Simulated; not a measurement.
## Charge state +1 of S_Zn in ZnS (F-43m)

One charge state (+1) of a antisite in ZnS (F-43m), run in a cell of 54 host atoms with 1 Zn taken out and 1 S put in.

Main program and level: unnamed code; plane-wave PAW DFT, r2SCAN and PBEsol; relaxation and single points of a defect supercell at fixed charge in a uniform background.

### Step 1. Starting point

The cell holds 54 atoms: 26 Zn and 28 S. Its edges and angles: a = 11.435 Å, b = 11.435 Å, c = 11.435 Å, α = 60.0°, β = 60.0°, γ = 60.0°. It derives from ZnS (space group F-43m). Nearest the centre at fractional (0.667, 0.333, 0.667): S47 at 0.00 Å, S22 at 2.33 Å, S40 at 2.33 Å, S24 at 2.33 Å, S28 at 2.33 Å, Zn43 at 3.81 Å, Zn35 at 3.81 Å, Zn11 at 3.81 Å. The cell carries charge +1.

Screening for the image-charge correction: ε∞ = 6.09, ε0 = 9.21, computed on the host (DFPT, PBEsol, on the r2SCAN cell), and a cell off the functional's own equilibrium shifts the ionic part.

The cell's shortest repeat is 11.4 Å.

Spin is on, and the cell's moment is fixed at 1 μB.

### Step 2. Geometry, r2SCAN

Each atom starts 0.05 Å or so off its site in a random direction: a symmetric start keeps its symmetry, and would miss off-centre moves and Jahn–Teller distortions. Forces are taken at one point at (¼, ¼, ¼). The cell holds 1 electron fewer than the neutral one, with a uniform background that keeps it neutral on the whole. The electron count is odd, so at least one spin is unpaired; this run locks the moment at 1 μB.

Input file qp1_M1.relax/input.yaml:

```yaml
crystal:
  lattice:
    - [0.0, 8.08548368, 8.08548368]
    - [8.08548368, 0.0, 8.08548368]
    - [8.08548368, 8.08548368, 0.0]
  atoms:
    - { symbol: Zn, position: [0.0, 0.0, 0.0] }
    - { symbol: S, position: [0.25, 0.25, 0.25] }
    - { symbol: Zn, position: [0.0, 0.0, 0.33333333] }
    - { symbol: S, position: [0.25, 0.25, 0.58333333] }
    - { symbol: Zn, position: [0.0, 0.0, 0.66666667] }
    - { symbol: S, position: [0.25, 0.25, 0.91666667] }
    - { symbol: Zn, position: [0.0, 0.33333333, 0.0] }
    - { symbol: S, position: [0.25, 0.58333333, 0.25] }
    - { symbol: Zn, position: [0.0, 0.33333333, 0.33333333] }
    - { symbol: S, position: [0.25, 0.58333333, 0.58333333] }
    - { symbol: Zn, position: [0.0, 0.33333333, 0.66666667] }
    - { symbol: S, position: [0.25, 0.58333333, 0.91666667] }
    - { symbol: Zn, position: [0.0, 0.66666667, 0.0] }
    - { symbol: S, position: [0.25, 0.91666667, 0.25] }
    - { symbol: Zn, position: [0.0, 0.66666667, 0.33333333] }
    - { symbol: S, position: [0.25, 0.91666667, 0.58333333] }
    - { symbol: Zn, position: [0.0, 0.66666667, 0.66666667] }
    - { symbol: S, position: [0.25, 0.91666667, 0.91666667] }
    - { symbol: Zn, position: [0.33333333, 0.0, 0.0] }
    - { symbol: S, position: [0.58333333, 0.25, 0.25] }
    - { symbol: Zn, position: [0.33333333, 0.0, 0.33333333] }
    - { symbol: S, position: [0.58333333, 0.25, 0.58333333] }
    - { symbol: Zn, position: [0.33333333, 0.0, 0.66666667] }
    - { symbol: S, position: [0.58333333, 0.25, 0.91666667] }
    - { symbol: Zn, position: [0.33333333, 0.33333333, 0.0] }
    - { symbol: S, position: [0.58333333, 0.58333333, 0.25] }
    - { symbol: Zn, position: [0.33333333, 0.33333333, 0.33333333] }
    - { symbol: S, position: [0.58333333, 0.58333333, 0.58333333] }
    - { symbol: Zn, position: [0.33333333, 0.33333333, 0.66666667] }
    - { symbol: S, position: [0.58333333, 0.58333333, 0.91666667] }
    - { symbol: Zn, position: [0.33333333, 0.66666667, 0.0] }
    - { symbol: S, position: [0.58333333, 0.91666667, 0.25] }
    - { symbol: Zn, position: [0.33333333, 0.66666667, 0.33333333] }
    - { symbol: S, position: [0.58333333, 0.91666667, 0.58333333] }
    - { symbol: Zn, position: [0.33333333, 0.66666667, 0.66666667] }
    - { symbol: S, position: [0.58333333, 0.91666667, 0.91666667] }
    - { symbol: Zn, position: [0.66666667, 0.0, 0.0] }
    - { symbol: S, position: [0.91666667, 0.25, 0.25] }
    - { symbol: Zn, position: [0.66666667, 0.0, 0.33333333] }
    - { symbol: S, position: [0.91666667, 0.25, 0.58333333] }
    - { symbol: Zn, position: [0.66666667, 0.0, 0.66666667] }
    - { symbol: S, position: [0.91666667, 0.25, 0.91666667] }
    - { symbol: Zn, position: [0.66666667, 0.33333333, 0.0] }
    - { symbol: S, position: [0.91666667, 0.58333333, 0.25] }
    - { symbol: Zn, position: [0.66666667, 0.33333333, 0.33333333] }
    - { symbol: S, position: [0.91666667, 0.58333333, 0.58333333] }
    - { symbol: S, position: [0.66666667, 0.33333333, 0.66666667] }
    - { symbol: S, position: [0.91666667, 0.58333333, 0.91666667] }
    - { symbol: Zn, position: [0.66666667, 0.66666667, 0.0] }
    - { symbol: S, position: [0.91666667, 0.91666667, 0.25] }
    - { symbol: Zn, position: [0.66666667, 0.66666667, 0.33333333] }
    - { symbol: S, position: [0.91666667, 0.91666667, 0.58333333] }
    - { symbol: Zn, position: [0.66666667, 0.66666667, 0.66666667] }
    - { symbol: S, position: [0.91666667, 0.91666667, 0.91666667] }
  host:
    repeats: [3, 3, 3]
    atoms:
      - { symbol: Zn, position: [0.0, 0.0, 0.0] }
      - { symbol: S, position: [0.75, 0.75, 0.75] }
total_charge: 1
basis:
  ecutwfc: 500
  xc_grid: 2
hamiltonian:
  xc: r2scan
  pseudopotentials: { kind: paw, paw: { folder: soft_1 } }
kpoints:
  mp_grid: { grid: [1, 1, 1], shift: [0.25, 0.25, 0.25] }
magnetization:
  spin_polarized: true
  initial_magnetization: 1
  spin_locking: { lock_magnetization: hard }
scf:
  occupations: { method: fixed }
  max_iter: 100
output:
  forces: true
  charged_corrections:
    epsilon: 6.09
    static_epsilon: 9.21
    defect_position: [0.666667, 0.333333, 0.666667]
relax:
  f_tol: 0.02
  max_steps: 80
  random_displacement: { amplitude: 0.05, seed: 6401 }
checkpoint:
  write: "../qp1_M1.relax.run"
  compress: false
  write_wavefunctions: true
  write_every: 100000
```

Command:

```bash
$ dft run input.yaml --threads 4 --pin off --max-ram 15073MiB --backend cpu --events-out ev --progress --plain --runs-dir out
```

Numbers of over 12 decimals in the logs are rounded to 6 here.

What it wrote:

```text
[... repeated set-up lines and file paths are left out, and long positions are rounded to six places ...]
Warning: This run holds its total moment fixed (magnetization.spin_locking.lock_magnetization: hard) and mixes its density by anderson or broyden (scf.mixing.algorithm, typed or taken by auto). [...]
Engine: dft, aarch64-unknown-linux-gnu
Pseudopotentials: kind: paw
Pseudopotential: Zn, paw, valence charge 12, recommended cutoff 500 eV (meta_gga), soft_1/Zn.paw
Pseudopotential: S, paw, valence charge 6, recommended cutoff 500 eV (meta_gga), soft_1/S.paw
Functional definition: r2SCAN
  parameter k0 = 0.174
  parameter k1 = 0.065
  parameter a1 = 4.9479
  exchange = r2scan_x(k0 = k0, k1 = k1, a1 = a1)
  correlation = r2scan_c
Crystal: 54 atoms, lattice volume = 1057.178 Å³
Basis set: ecut = 500 eV, 26813 PW (Γ), exchange–correlation on 180×180×180 points (8 copies of the dense FFT grid, shifted against one another)
Bands: 294, of which v1, the nominal top of the filled ones, is band 240 counted from 1 (239 counted from 0)
Symmetry: 1 space group operations
k-points: 1
Non-local potential: Zn, projectors of the file, l = 0: 2, l = 1: 2, l = 2: 3, l = 3: 1
Non-local potential: S, projectors of the file, l = 0: 2, l = 1: 2, l = 2: 1
PAW form: soft (Blöchl's): semilocal exchange-correlation on the pseudo side does not see the compensation charge
PAW frozen core: Zn, regenerated for the run's functional (the file was generated under x = pbe(κ = 0.804, μ = 0.219515), c = pbe(β = 0.066725))
PAW frozen core: S, regenerated for the run's functional (the file was generated under x = pbe(κ = 0.804, μ = 0.219515), c = pbe(β = 0.066725))
PAW one-centre angular grid: Zn, 590 points (default); XC on 160 Gauss nodes
PAW one-centre angular grid: S, 302 points (default); XC on 160 Gauss nodes
Initial density: superposition of atomic densities (chi_scale 0.1, normalization cell, long waves kept (reshape's long-wave potential 0.30 eV rms))
Starting moments: Σ|m| = 1 μB on 54 of 54 sites
Initial wavefunctions: pseudopotential atomic-orbital guess
Functional: x = r2scan, c = r2scan; τ floored in thin density (d = 2e-4 eV/Å³)
SCF iter   1: F=—  HF=-111889.617881 eV  |F-HF|=—  |Δ(HF+E_count)|=         —  Δρ=3.42e-2 (↑3.20e-2 ↓3.42e-2)  dr2=5.40e1  dr2_τ=1.70e-1  dr2_m=1.61e-2  M=1.000 μB ∫|m|=1.001 μB  β_m=1.20  ethr=3.10e-3  ⟨swp⟩=5.0  Hψ=2146  notcnv=0  defer=100
preconditioner: auto → Resta (q_TF=auto, 2.391 Å⁻¹)  ε∞=5.3  [insulator: Δε(μ)=0.366 eV  Ē_g=12.098 eV  n_scr=258 (ndim 8)  ℏωp=25.0 eV  f_vac=0.000  ε∞_Penn≈5.3]
spin=Collinear: Resta preconditioning applied to the charge; magnetization (m = ρ↑ − ρ↓) channel mixes plain (no charge-response kernel on spin).
SCF iter   2: F=—  HF=-111882.540601 eV  |F-HF|=—  |Δ(HF+E_count)|=    7.08e0  Δρ=1.78e-2 (↑1.78e-2 ↓1.78e-2)  dr2=1.32e1  dr2_τ=3.72e-2  dr2_m=1.01e-1  M=1.000 μB ∫|m|=1.111 μB  β_m=1.20  ethr=3.10e-3  ⟨swp⟩=3.0  Hψ=1076  notcnv=0  defer=103  κ⁻¹=1.0e0(r=1)
SCF iter   3: F=—  HF=-111881.188328 eV  |F-HF|=—  |Δ(HF+E_count)|=    1.35e0  Δρ=7.83e-3 (↑7.83e-3 ↓7.83e-3)  dr2=2.83e0  dr2_τ=6.62e-3  dr2_m=3.58e-2  M=1.000 μB ∫|m|=1.427 μB  β_m=1.20  ethr=2.75e-3  ⟨swp⟩=3.0  Hψ=1129  notcnv=0  defer=105  κ⁻¹=5.1e-2(r=2)
SCF iter   4: F=—  HF=-111881.002306 eV  |F-HF|=—  |Δ(HF+E_count)|=   1.86e-1  Δρ=4.14e-3 (↑3.81e-3 ↓4.14e-3)  dr2=6.90e-1  dr2_τ=2.54e-3  dr2_m=6.63e-3  M=1.000 μB ∫|m|=1.307 μB  β_m=1.20  ethr=5.90e-4  ⟨swp⟩=3.0  Hψ=892  notcnv=0  defer=105  κ⁻¹=1.3e-2(r=3)
SCF iter   5: F=—  HF=-111881.094460 eV  |F-HF|=—  |Δ(HF+E_count)|=   9.22e-2  Δρ=2.19e-3 (↑2.19e-3 ↓2.01e-3)  dr2=1.95e-1  dr2_τ=8.22e-4  dr2_m=3.20e-3  M=1.000 μB ∫|m|=1.261 μB  β_m=1.20  ethr=1.44e-4  ⟨swp⟩=3.0  Hψ=975  notcnv=0  defer=105  κ⁻¹=3.0e-3(r=4)
SCF iter   6: F=—  HF=-111881.113033 eV  |F-HF|=—  |Δ(HF+E_count)|=   1.86e-2  Δρ=1.18e-3 (↑1.18e-3 ↓1.14e-3)  dr2=3.90e-2  dr2_τ=2.50e-4  dr2_m=1.64e-3  M=1.000 μB ∫|m|=1.257 μB  β_m=1.20  ethr=4.07e-5  ⟨swp⟩=3.0  Hψ=1131  notcnv=0  defer=105  κ⁻¹=1.2e-3(r=5)
SCF iter   7: F=—  HF=-111881.112991 eV  |F-HF|=—  |Δ(HF+E_count)|=   4.27e-5  Δρ=8.64e-4 (↑8.05e-4 ↓8.64e-4)  dr2=2.18e-2  dr2_τ=8.50e-5  dr2_m=1.59e-4  M=1.000 μB ∫|m|=1.263 μB  β_m=1.20  ethr=8.14e-6  ⟨swp⟩=3.0  Hψ=975  notcnv=0  defer=105  κ⁻¹=1.5e-4(r=6)
SCF iter   8: F=—  HF=-111881.110580 eV  |F-HF|=—  |Δ(HF+E_count)|=   2.41e-3  Δρ=3.27e-4 (↑3.27e-4 ↓2.99e-4)  dr2=3.01e-3  dr2_τ=2.26e-5  dr2_m=1.92e-4  M=1.000 μB ∫|m|=1.259 μB  β_m=1.20  ethr=4.56e-6  ⟨swp⟩=3.0  Hψ=975  notcnv=0  defer=105  κ⁻¹=5.1e-5(r=7)
SCF iter   9: F=—  HF=-111881.112498 eV  |F-HF|=—  |Δ(HF+E_count)|=   1.92e-3  Δρ=3.12e-4 (↑3.12e-4 ↓1.66e-4)  dr2=2.42e-3  dr2_τ=1.34e-5  dr2_m=1.23e-4  M=1.000 μB ∫|m|=1.257 μB  β_m=1.20  ethr=6.29e-7  ⟨swp⟩=3.0  Hψ=1025  notcnv=0  defer=105  κ⁻¹=1.0e-5(r=8)
SCF iter  10: F=—  HF=-111881.112855 eV  |F-HF|=—  |Δ(HF+E_count)|=   3.56e-4  Δρ=2.79e-4 (↑2.79e-4 ↓1.59e-4)  dr2=2.10e-3  dr2_τ=9.16e-6  dr2_m=7.08e-5  M=1.000 μB ∫|m|=1.258 μB  β_m=1.20  ethr=5.04e-7  ⟨swp⟩=2.0  Hψ=968  notcnv=0  defer=105  κ⁻¹=3.5e-6(r=8)
SCF iter  11: F=—  HF=-111881.113051 eV  |F-HF|=—  |Δ(HF+E_count)|=   1.97e-4  Δρ=1.09e-4 (↑7.74e-5 ↓1.09e-4)  dr2=2.51e-4  dr2_τ=2.98e-6  dr2_m=2.95e-5  M=1.000 μB ∫|m|=1.258 μB  β_m=1.20  ethr=4.39e-7  ⟨swp⟩=3.0  Hψ=1454  notcnv=0  defer=105  κ⁻¹=8.6e-6(r=8)
SCF iter  12: F=—  HF=-111881.113300 eV  |F-HF|=—  |Δ(HF+E_count)|=   2.49e-4  Δρ=9.45e-5 (↑9.45e-5 ↓5.74e-5)  dr2=1.67e-4  dr2_τ=1.60e-6  dr2_m=2.10e-5  M=1.000 μB ∫|m|=1.258 μB  β_m=1.20  ethr=5.24e-8  ⟨swp⟩=3.0  Hψ=1497  notcnv=0  defer=105  κ⁻¹=9.9e-6(r=8)
SCF iter  13: F=—  HF=-111881.113409 eV  |F-HF|=—  |Δ(HF+E_count)|=   1.09e-4  Δρ=5.59e-5 (↑5.59e-5 ↓4.53e-5)  dr2=7.84e-5  dr2_τ=4.73e-7  dr2_m=6.74e-6  M=1.000 μB ∫|m|=1.259 μB  β_m=1.20  ethr=3.49e-8  ⟨swp⟩=2.5  Hψ=1204  notcnv=0  defer=105  κ⁻¹=2.8e-5(r=8)
SCF iter  14: F=—  HF=-111881.113433 eV  |F-HF|=—  |Δ(HF+E_count)|=   2.46e-5  Δρ=2.23e-5 (↑2.23e-5 ↓2.07e-5)  dr2=1.75e-5  dr2_τ=5.05e-8  dr2_m=4.57e-7  M=1.000 μB ∫|m|=1.259 μB  β_m=1.20  ethr=1.64e-8  ⟨swp⟩=3.0  Hψ=1445  notcnv=0  defer=105  κ⁻¹=1.6e-4(r=8)
SCF iter  15: F=—  HF=-111881.113422 eV  |F-HF|=—  |Δ(HF+E_count)|=   1.14e-5  Δρ=1.07e-5 (↑1.06e-5 ↓1.07e-5)  dr2=3.76e-6  dr2_τ=2.54e-8  dr2_m=2.09e-7  M=1.000 μB ∫|m|=1.259 μB  β_m=1.20  ethr=2.09e-9  ⟨swp⟩=4.0  Hψ=2033  notcnv=0  κ⁻¹=1.2e-4(r=8)
[...]
SCF iter   6: F=—  HF=-111882.615365 eV  |F-HF|=—  |Δ(HF+E_count)|=   7.75e-7  Δρ=9.17e-6 (↑8.84e-6 ↓9.17e-6)  dr2=5.36e-6  dr2_τ=1.12e-8  dr2_m=9.41e-9  M=1.000 μB ∫|m|=1.152 μB  β_m=1.20  ethr=2.05e-9  ⟨swp⟩=2.0  Hψ=963  notcnv=0  defer=100  κ⁻¹=5.1e-4(r=5)
SCF iter   7: F=—  HF=-111882.615365 eV  |F-HF|=—  |Δ(HF+E_count)|=   3.33e-7  Δρ=4.52e-6 (↑3.28e-6 ↓4.52e-6)  dr2=8.08e-7  dr2_τ=1.16e-8  dr2_m=5.95e-8  M=1.000 μB ∫|m|=1.152 μB  β_m=1.20  ethr=1.12e-9  ⟨swp⟩=2.0  Hψ=967  notcnv=0  defer=100  κ⁻¹=1.2e-4(r=6)
SCF iter   8: F=—  HF=-111882.615365 eV  |F-HF|=—  |Δ(HF+E_count)|=   1.67e-7  Δρ=3.25e-6 (↑2.57e-6 ↓3.25e-6)  dr2=4.80e-7  dr2_τ=2.17e-9  dr2_m=9.02e-9  M=1.000 μB ∫|m|=1.152 μB  β_m=1.20  ethr=1.69e-10  ⟨swp⟩=2.0  Hψ=963  notcnv=0  defer=100  κ⁻¹=3.3e-5(r=7)
SCF iter   9: F=—  HF=-111882.615365 eV  |F-HF|=—  |Δ(HF+E_count)|=   1.74e-8  Δρ=1.39e-6 (↑1.24e-6 ↓1.39e-6)  dr2=7.39e-8  dr2_τ=5.81e-10  dr2_m=2.54e-9  M=1.000 μB ∫|m|=1.152 μB  β_m=1.20  ethr=2.09e-11  ⟨swp⟩=3.0  Hψ=2408  notcnv=0  κ⁻¹=9.7e-6(r=8)
SCF iter  10: F=—  HF=-111882.615365 eV  |F-HF|=—  |Δ(HF+E_count)|=   2.23e-8  Δρ=9.11e-7 (↑7.07e-7 ↓9.11e-7)  dr2=3.04e-8  dr2_τ=1.84e-10  dr2_m=9.40e-10  M=1.000 μB ∫|m|=1.152 μB  β_m=1.20  ethr=1.54e-11  ⟨swp⟩=4.0  Hψ=1556  notcnv=0  κ⁻¹=2.7e-5(r=8)
SCF iter  11: F=-111882.615365 eV  HF=-111882.615365 eV  |F-HF|=4.80e-10  |Δ(HF+E_count)|=   8.75e-9  Δρ=4.26e-7 (↑4.26e-7 ↓4.25e-7)  dr2=9.75e-9  dr2_τ=2.58e-11  dr2_m=3.83e-11  M=1.000 μB ∫|m|=1.152 μB  ethr=6.35e-12  ⟨swp⟩=3.5  Hψ=1632  notcnv=0
SCF 10 converged in 11 iterations: F = -111882.615365 eV  dr2 = 9.75e-9
relax step  10: F+E_penalty+E_count = -111882.61536519 eV  Δ(F+E_penalty+E_count) = -4.928e-4 eV  max|allowed force component| = 1.250e-2 eV/Å  Δτ_max = 0.0115 Å  (11 SCF iters, accepted)
NSCF: frozen V_eff on 1 k-points
the band table was solved once a step of the walk had ended and its energy, with any forces and stress, was formed, with the checks that follow a solve (2634 applications of the Hamiltonian). They found nothing against the state; [...]
iter 1 solved again at ethr=2.04e-12 eV; its pass at ethr=3.10e-3 eV (dr2=9.78e-9 eV) is discarded
SCF iter   1: F=—  HF=-111882.615365 eV  |F-HF|=—  |Δ(HF+E_count)|=         —  Δρ=4.26e-7 (↑4.26e-7 ↓4.24e-7)  dr2=9.74e-9  dr2_τ=2.57e-11  dr2_m=3.82e-11  M=1.000 μB ∫|m|=1.152 μB  β_m=1.20  ethr=2.04e-12  ⟨swp⟩=2.0  Hψ=2105  notcnv=0
SCF iter   2: F=-111882.615365 eV  HF=-111882.615365 eV  |F-HF|=6.40e-10  |Δ(HF+E_count)|=  7.86e-10  Δρ=3.28e-7 (↑3.28e-7 ↓3.28e-7)  dr2=6.16e-9  dr2_τ=1.38e-11  dr2_m=2.92e-12  M=1.000 μB ∫|m|=1.152 μB  ethr=2.03e-12  ⟨swp⟩=2.0  Hψ=1071  notcnv=0
SCF 11 converged in 2 iterations: F = -111882.615365 eV  dr2 = 6.16e-9
NSCF: frozen V_eff on 1 k-points
the band table was solved once a step of the walk had ended and its energy, with any forces and stress, was formed, with the checks that follow a solve (1788 applications of the Hamiltonian). They found nothing against the state; [...]
SCF converged after 2 iterations
Stability not checked: this state was not tested for a lower state beside it, because the mixer in use, unlike msr1, does not test its closes by its own steps (another_mixer; see scf.mixing.algorithm and scf.lower_state_search)
Magnetization: 1.0000 μB (240.0000 up, 239.0000 down)
Absolute magnetization: 1.1543 μB (∫|ρ↑−ρ↓|, with the PAW one-centre terms)
Spin contamination: 0.0061 ħ² per cell (⟨S²⟩ above its minimum at these occupations)
Per-site moments (μB) at R_I (Å): [(8.466796736425433e-5, 0.959496), (0.00047446, 0.962122), (4.3768551929271924e-5, 0.957084), [... 51 left out ...]
Free energy (F): -111882.615365 eV
Harris-Foulkes:  -111882.615365 eV  (|F-HF|=6.40e-10)
Internal energy: -111882.615365 eV  (E = F + TS)
E sigma→0 (E₀):  -111882.615365 eV
Fermi energy:    5.537286 (↑ 5.526887, ↓ 5.537286) eV
--- Per-component energies (eV) ---
  E_band       = -50.000770
  E_kinetic    = 6752.004708
  E_local      = -59764.787132  (includes V_loc(G=0)·N_el)
  E_nonlocal   = 22446.359085
  E_hartree    = 22886.347478
  E_xc         = -4160.491644
  E_vxc        = -3816.830168  (∫ρ·V_xc dr)
  E_paw        = -67099.879504  (= ΣΔE_a)
  E_vpaw       = -11624.836622  (= ΣTr[D̂ρ^β])
  E_aug_tail   = 0.001838  (compensation charges beyond the density's cutoff)
  E_vtau       = 185.393338  (kinetic-family band-sum trace: ∫τ·v_τ [+ j·A + Jᵃ·Aᵃ] dr)
  E_ewald      = -32934.348688
  E_core_change = -7.821507  (= ΣΔE_core)
  E_smearing   = -0.000000  (= −TS)
  E_closure    = 0.000000  (closes the sum)
  E_deformation_potential = 11.912295  (in the stress; not in F)
  Σ components = -111882.615365   (vs F -111882.615365, Δ=0.00e0)
--- Forces (eV/Å), atoms counted from 1 ---
  atom   1  Zn     0.00164992     0.00380178     0.00267783
  atom   2  S     -0.00229793    -0.00330869    -0.00436640
  [... 8 atoms left out ...]
  atom  11  Zn     0.00106292     0.00907723     0.00474369
  [... 10 atoms left out ...]
  atom  22  S      0.00682127    -0.00955470     0.00110903
  [... 1 atom left out ...]
  atom  24  S      0.01046611    -0.00064749     0.00142046
  atom  25  Zn     0.00094149     0.00544860     0.00055697
  [... 2 atoms left out ...]
  atom  28  S      0.00330114     0.00248397    -0.00850104
  [... 6 atoms left out ...]
  atom  35  Zn     0.00135624     0.00519009    -0.00497893
  [... 4 atoms left out ...]
  atom  40  S      0.00268284    -0.00146174     0.01251100
  [... 2 atoms left out ...]
  atom  43  Zn     0.00123842     0.00777397     0.00158926
  [... 3 atoms left out ...]
  atom  47  S     -0.00256813    -0.00887445    -0.00274192
  [... 5 atoms left out ...]
  atom  53  Zn    -0.00155142     0.00764181     0.00569310
  [... 1 atom left out ...]
  max |Σ_I F_I| component: 3.24e-4 eV/Å
--- Charged-cell corrections in eV (Makov–Payne, q = +1.000 e, ε = 9.210) ---
  F (periodic)     = -111882.615365  (uncorrected; the corrections below are reported, never added to it)
  E_corr1          = +0.221642  (monopole, q²α_M/2εL)
  F Makov-Payne    = -111882.393723  (F + E_corr1; no measured alignment; for a localised charge, not one spread in a band: unchecked)
  no potential alignment in this run, which stands beside a crystal: run the host's input off dft write-host-input, and read the two finished runs by dft place-levels (neither reads a slab, a wire or a sheet, whose cell leaves a vacuum)
--- Band table (eV) ---
  k-point 0 ↑: bands = ["-10.2550", "-8.0986", "-7.9897", "-7.6499", [... 286 left out ...] "12.7417", "12.7925", "12.9279", "12.9347"]
  k-point 0 ↓: bands = ["-10.0250", "-8.0677", "-7.9730", "-7.6286", [... 286 left out ...] "12.7463", "12.8002", "12.9339", "12.9429"]
--- Relaxed structure (10 steps of the walk, 10 accepted, 0 SCFs on fresh bases) ---
  F+E_penalty+E_count = -111882.61536519 eV   max|allowed force component| = 1.250e-2 eV/Å
  atoms:
    - { symbol: Zn, position: [0.002192, -0.004557, 0.001347] }
    - { symbol: S, position: [0.250226, 0.250642, 0.249375] }
    [... 8 atoms left out ...]
    - { symbol: Zn, position: [0.004927, 0.334439, 0.670996] }
    [... 10 atoms left out ...]
    - { symbol: S, position: [0.582509, 0.250169, 0.581586] }
    [... 1 atom left out ...]
    - { symbol: S, position: [0.593908, 0.238409, 0.921955] }
    - { symbol: Zn, position: [0.327384, 0.334645, -0.000673] }
    [... 2 atoms left out ...]
    - { symbol: S, position: [0.570421, 0.612042, 0.569397] }
    [... 6 atoms left out ...]
    - { symbol: Zn, position: [0.325100, 0.672956, 0.663191] }
    [... 4 atoms left out ...]
    - { symbol: S, position: [0.922724, 0.238417, 0.593068] }
    [... 2 atoms left out ...]
    - { symbol: Zn, position: [0.671866, 0.334439, 0.004134] }
    [... 3 atoms left out ...]
    - { symbol: S, position: [0.691336, 0.342130, 0.690521] }
    [... 5 atoms left out ...]
    - { symbol: Zn, position: [0.663114, 0.673215, 0.662349] }
    [... 1 atom left out ...]
```

Elapsed: 11 min, on 4 threads of Arm Neoverse V2, shared host; peak memory 4.8 GiB.

The steps of the relaxation:

```csv
step,energy less that of the first step (eV),largest force component (eV/Å)
1,0.0000,2.5766
2,-0.9500,1.0269
3,-1.2754,0.3457
4,-1.3447,0.3895
5,-1.4581,0.2120
6,-1.4889,0.1022
7,-1.4987,0.0876
8,-1.4990,0.0634
9,-1.5015,0.0342
10,-1.5019,0.0125
```

The atoms that moved most (Å, from the sites as typed, ahead of the random displacement, the mean shift of all atoms taken out):

| atom | dx | dy | dz | length |
| --- | --- | --- | --- | --- |
| S47 | 0.271 | 0.391 | 0.271 | 0.548 |
| S28 | 0.127 | -0.218 | 0.128 | 0.283 |
| Zn5 | -0.080 | 0.054 | -0.128 | 0.160 |
| Zn37 | -0.127 | 0.055 | -0.080 | 0.160 |
| S24 | -0.043 | 0.127 | -0.008 | 0.134 |
| S40 | -0.007 | 0.126 | -0.044 | 0.134 |
| Zn43 | 0.050 | 0.074 | 0.052 | 0.103 |
| Zn11 | 0.051 | 0.074 | 0.049 | 0.102 |

The largest force component ends at 0.0125 eV/Å, within the tolerance of 0.02 eV/Å. The energy fell by 1.50 eV, counted from the randomly displaced start.

Neighbours of S47 at the end:

```
atom  distance (Å)
 S40         2.210
 S24         2.210
 S28         2.594
 S22         2.894
Zn11         3.438
Zn43         3.438
Zn53         3.493
 Zn5         3.873
Zn37         3.873
Zn25         3.893
 Zn9         3.893
```

(Continued in part 2 of 2.)

[Logs are printed without paths, hosts, clocks, repeated set-up lines and the standing remarks that a program may print on its own settings, such as how far it seeks lower states.]

[Hosts, paths, dates, database ids (printed as entryN), source tags and the programs' standing remarks are cut or masked in the printed files.]

[A defect's name tells the site on which it was built; relaxed atoms can leave that site.]

[For some hosts the program warned that the k-mesh of the response run may be too coarse for force constants and the static dielectric constant; such warnings are not shown here.]
